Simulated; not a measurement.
## S_i (6-fold void) (−2) in a 72-atom cell of CdS (P6_3mc)

Aim: the structure, spin and electronic states of S_i (6-fold void) in CdS (P6_3mc) with charge −2. The model is a cell of 72 host atoms with 1 S put in.

Program: an electronic-structure code. Level of theory: plane-wave PAW DFT, r2SCAN and PBEsol; relaxation and single points of a defect supercell at fixed charge in a uniform background. Results are calculated unless marked as measured.

Most raw output is cut from this account.

**1. Starting point**

The cell holds 73 atoms: 36 Cd and 37 S. Its edges and angles: a = 12.492 Å, b = 12.492 Å, c = 13.535 Å, α = 90.0°, β = 90.0°, γ = 120.0°. It derives from CdS (space group P6_3mc). Nearest the centre at fractional (0.279, 0.721, 0.094): S73 at 0.00 Å, S23 at 2.44 Å, Cd17 at 2.44 Å, Cd10 at 2.44 Å, Cd42 at 2.44 Å, S12 at 2.44 Å, S44 at 2.44 Å, S15 at 3.80 Å. The cell carries charge −2.

Coordinates:

Known beforehand: the electronic dielectric constant, (6.29, 6.29, 6.38), and the static one, (9.82, 9.82, 10.49), computed on the host (DFPT, PBEsol, on the r2SCAN cell), and a cell off the functional's own equilibrium shifts the ionic part.

The cell's shortest repeat is 12.5 Å.

**2. Relaxation, r2SCAN**

Random displacements of about 0.05 Å break the site symmetry at the start, so that the relaxation can reach a distorted minimum if there is one. Forces are taken at one point at (¼, ¼, ¼). The cell holds 2 electrons more than the neutral one, with a uniform background that keeps it neutral on the whole.

qm2.relax/input.yaml reads:

```yaml
crystal:
  lattice:
    - [4.16389271, -3.0e-08, 0.0]
    - [-2.08194633, 3.60603688, 0.0]
    - [0.0, 0.0, 6.76750797]
  atoms:
    - { symbol: Cd, position: [0.66666667, 0.33333333, 0.50010522] }
    - { symbol: Cd, position: [0.33333333, 0.66666667, 0.00010522] }
    - { symbol: S, position: [0.66666667, 0.33333333, 0.87689478] }
    - { symbol: S, position: [0.33333333, 0.66666667, 0.37689478] }
  supercell: [3, 3, 2]
  defects:
    - { interstitial: { symbol: S, position: [0.278919, 0.721081, 0.09425] } }
total_charge: -2
basis:
  ecutwfc: 500
  xc_grid: 2
hamiltonian:
  xc: r2scan
  pseudopotentials: { kind: paw, paw: { folder: soft_1 } }
kpoints:
  mp_grid: { grid: [1, 1, 1], shift: [0.25, 0.25, 0.25] }
scf:
  occupations: { method: fixed }
  max_iter: 80
output:
  forces: true
  charged_corrections: { epsilon: [6.29, 6.29, 6.38], static_epsilon: [9.82, 9.82, 10.49] }
relax:
  f_tol: 0.02
  max_steps: 80
  random_displacement: { amplitude: 0.05, seed: 3589 }
checkpoint:
  write: "../qm2.relax.run"
  compress: false
  write_wavefunctions: true
  write_every: 100000
```

Command:

```bash
> dft run input.yaml --threads 32 --pin off --max-ram 56524MiB --backend cuda --events-out ev --progress --plain --runs-dir out --max-vram 78GiB
```

Elapsed: 16 s, on 1 × NVIDIA GB200 with 32 threads of Arm Neoverse V2, shared host; peak memory 2.8 GiB.

Relaxation path:

```
step  energy less that of the first step (eV)  largest force component (eV/Å)
   1                                   0.0000                          3.9274
   2                                  -2.7990                          2.1623
   3                                  -4.1165                          0.9003
   4                                  -4.7323                          0.7346
   5                                  -5.1200                          0.5228
   6                                  -5.3718                          0.3061
   7                                  -5.4665                          0.0481
   8                                  -5.4754                          0.0234
   9                                  -5.4764                          0.0438
  10                                  -5.4772                          0.0066
  11                                  -5.4772                          0.0066
```

The atoms that moved most (Å, from the sites as typed, ahead of the random displacement, the mean shift of all atoms taken out):

```
atom      dx      dy      dz  length
 S73   1.033  -0.599   0.028   1.194
 S36   0.297  -0.167   0.205   0.397
 S12  -0.300  -0.142   0.203   0.390
 S44  -0.031   0.327   0.202   0.386
Cd33   0.190  -0.109   0.203   0.299
Cd57  -0.188  -0.097   0.201   0.292
 Cd9  -0.001   0.205  -0.203   0.289
Cd25  -0.013   0.208   0.199   0.288
```

The largest force component ends at 0.0066 eV/Å, within the tolerance of 0.02 eV/Å. The energy fell by 5.48 eV, counted from the randomly displaced start.

Neighbours of S73 at the end:

```
atom  distance (Å)
Cd34         2.550
Cd10         2.568
Cd42         2.569
 Cd9         2.884
Cd41         2.891
Cd17         2.976
 S36         3.090
 S44         3.101
 S12         3.102
```

**3. Levels and charges at this geometry**

Defect states can disperse in a cell of this size, so the energy is taken again at a 2×2×2 shifted mesh, on the relaxed structure. This run also reports how far each state near the gap is spread.

The sampling is now a 2×2×2 shifted mesh.

qm2.point/input.yaml reads:

```yaml
crystal:
  checkpoint: "../qm2.relax.run"
  host: checkpoint
total_charge: -2
basis:
  ecutwfc: 500
  xc_grid: 2
hamiltonian:
  xc: r2scan
  pseudopotentials: { kind: paw, paw: { folder: soft_1 } }
kpoints:
  mp_grid: { grid: [2, 2, 2], shift: [0.5, 0.5, 0.5] }
scf:
  occupations: { method: fermi_dirac, width: 0.01 }
  max_iter: 80
output:
  forces: true
  eigenvalues: true
  charged_corrections:
    epsilon: [6.29, 6.29, 6.38]
    static_epsilon: [9.82, 9.82, 10.49]
    defect_position: [0.278919, 0.721081, 0.09425]
  eigenstates: { localisation: true }
  populations: true
  band_densities: [{ bands: [v1, v1] }, { bands: [c1, c1] }]
  write_density: true
  write_potential: true
  volumetric_format: npy
  elf: true
checkpoint:
  read: "../qm2.relax.run"
  write: "../qm2.point.run"
  compress: false
  write_wavefunctions: false
  write_every: 100000
```

Elapsed: 9.3 s, on 1 × NVIDIA GB200 with 32 threads; peak memory 4.2 GiB; 89 s of CPU time.

Under r2SCAN at a 2×2×2 shifted mesh the largest force component on this structure is 0.04 eV/Å.

States next to the filling edge at the first k-point, on the run's own zero (eigenstates.tsv). The participation number counts the atoms that a state is spread over, of 73; bands count from 0.

| spin | band | energy (eV) | occupation | participation | largest share on | share |
| --- | --- | --- | --- | --- | --- | --- |
| both | 466 | 6.109 | 2.00 | 36.1 | S36 | 0.08 |
| both | 467 | 6.213 | 2.00 | 38.9 | S36 | 0.06 |
| both | 468 | 6.271 | 2.00 | 32.9 | S12 | 0.06 |
| both | 469 | 7.133 | 2.00 | 5.9 | S73 | 0.38 |
| both | 470 | 7.228 | 2.00 | 6.0 | S73 | 0.38 |
| both | 471 | 7.308 | 2.00 | 6.4 | S73 | 0.35 |
| both | 472 | 9.116 | 0.00 | 69.8 | Cd53 | 0.02 |
| both | 473 | 9.658 | 0.00 | 56.1 | Cd5 | 0.03 |
| both | 474 | 9.758 | 0.00 | 58.9 | Cd14 | 0.03 |
| both | 475 | 9.926 | 0.00 | 63.0 | Cd54 | 0.03 |
| both | 476 | 10.166 | 0.00 | 58.0 | Cd69 | 0.04 |

Under r2SCAN at the first k-point of a 2×2×2 shifted mesh, the highest filled state is spread over 6 of 73 atoms, and the lowest empty one, 1.81 eV above it, is spread over 70 of 73 atoms.

**4. Single point, PBEsol**

PBEsol on the same structure is run to see how far the result rests on the functional, though not on the errors that semilocal functionals share; the sampling changes too, to one point at (¼, ¼, ¼), so differences hold both changes. This run also reports how far each state near the gap is spread.

The sampling is now one point at (¼, ¼, ¼).

qm2.pbesol/input.yaml reads:

```yaml
crystal:
  checkpoint: "../qm2.relax.run"
  host: checkpoint
total_charge: -2
basis:
  ecutwfc: 420
  xc_grid: 2
hamiltonian:
  xc: pbesol
  pseudopotentials: { kind: paw, paw: { folder: soft_1 }, xc_functional: pbe }
kpoints:
  mp_grid: { grid: [1, 1, 1], shift: [0.25, 0.25, 0.25] }
scf:
  occupations: { method: fermi_dirac, width: 0.01 }
  max_iter: 80
output:
  forces: true
  eigenvalues: true
  charged_corrections:
    epsilon: [6.29, 6.29, 6.38]
    static_epsilon: [9.82, 9.82, 10.49]
    defect_position: [0.278919, 0.721081, 0.09425]
  eigenstates: { localisation: true }
  populations: true
  band_densities: [{ bands: [v1, v1] }, { bands: [c1, c1] }]
  write_density: true
  write_potential: true
  volumetric_format: npy
checkpoint:
  write: "../qm2.pbesol.run"
  compress: false
  write_wavefunctions: false
  write_every: 100000
```

It took 2.9 s on 1 × NVIDIA GB200 with 32 threads; peak memory 1.7 GiB; 20 s of CPU time.

Under PBEsol at one point at (¼, ¼, ¼) the largest force component on this structure is 0.16 eV/Å, so it isn't at rest in these settings.

Under PBEsol at one point at (¼, ¼, ¼), the highest filled state is spread over 7 of 73 atoms, and the lowest empty one, 1.39 eV above it, is spread over 70 of 73 atoms.

**5. Summary of results**

```json
{
  "charge": "−2",
  "total moment": "none, the run has no spin polarisation",
  "energy gained in the first finished relaxation of this state as set up": "5.48 eV, from the start as set up",
  "largest displacement from the places given at the start (r2SCAN)": "1.19 Å",
  "neighbours of S73 (r2SCAN)": "Cd 2.55, Cd 2.57, Cd 2.57, Cd 2.88, Cd 2.89, Cd 2.98 Å",
  "highest filled state at the first k-point (r2SCAN, 2×2×2 shifted mesh)": "spread over 6 of 73 atoms",
  "lowest empty state at the first k-point (r2SCAN, 2×2×2 shifted mesh)": "1.81 eV above it, spread over 70 of 73 atoms",
  "highest filled state at the first k-point (PBEsol, one point at (¼, ¼, ¼))": "spread over 7 of 73 atoms",
  "lowest empty state at the first k-point (PBEsol, one point at (¼, ¼, ¼))": "1.39 eV above it, spread over 70 of 73 atoms"
}
```

In words: At charge −2 the cell relaxes by 5.48 eV from its start (a figure that depends in part on that start) in its first finished relaxation; after the last one (r2SCAN) atoms stand up to 1.19 Å from the places given at the start; at the first k-point (r2SCAN, 2×2×2 shifted mesh) the highest filled state is spread over 6 of 73 atoms and the lowest empty one lies 1.81 eV above it. The energy fell by 5.477 eV from the randomly displaced start; against the sites as typed, S73 ends farthest off, by 1.19 Å, once the mean shift is taken out. S73 ends 1.19 Å from where it was put, so the defect's name tells the start alone. Atoms in the farther half of the cell moved by 0.10 Å (median): the host may distort by itself, the coarse k-points may move its atoms, or the cell is too small for the defect's strain, so these moves and energies may not be those of an isolated defect. Keep in mind (r2SCAN results): r2SCAN makes the gap too small and tends to spread out bound carriers; spin–orbit coupling, which can matter with heavy atoms, is left out.

[Logs are printed without paths, hosts, clocks, repeated set-up lines and the standing remarks that a program may print on its own settings, such as how far it seeks lower states.]

[Hosts, paths, dates, database ids (printed as entryN), source tags and the programs' standing remarks are cut or masked in the printed files.]

[A defect's name tells the site on which it was built; relaxed atoms can leave that site.]

[For some hosts the program warned that the k-mesh of the response run may be too coarse for force constants and the static dielectric constant; such warnings are not shown here.]
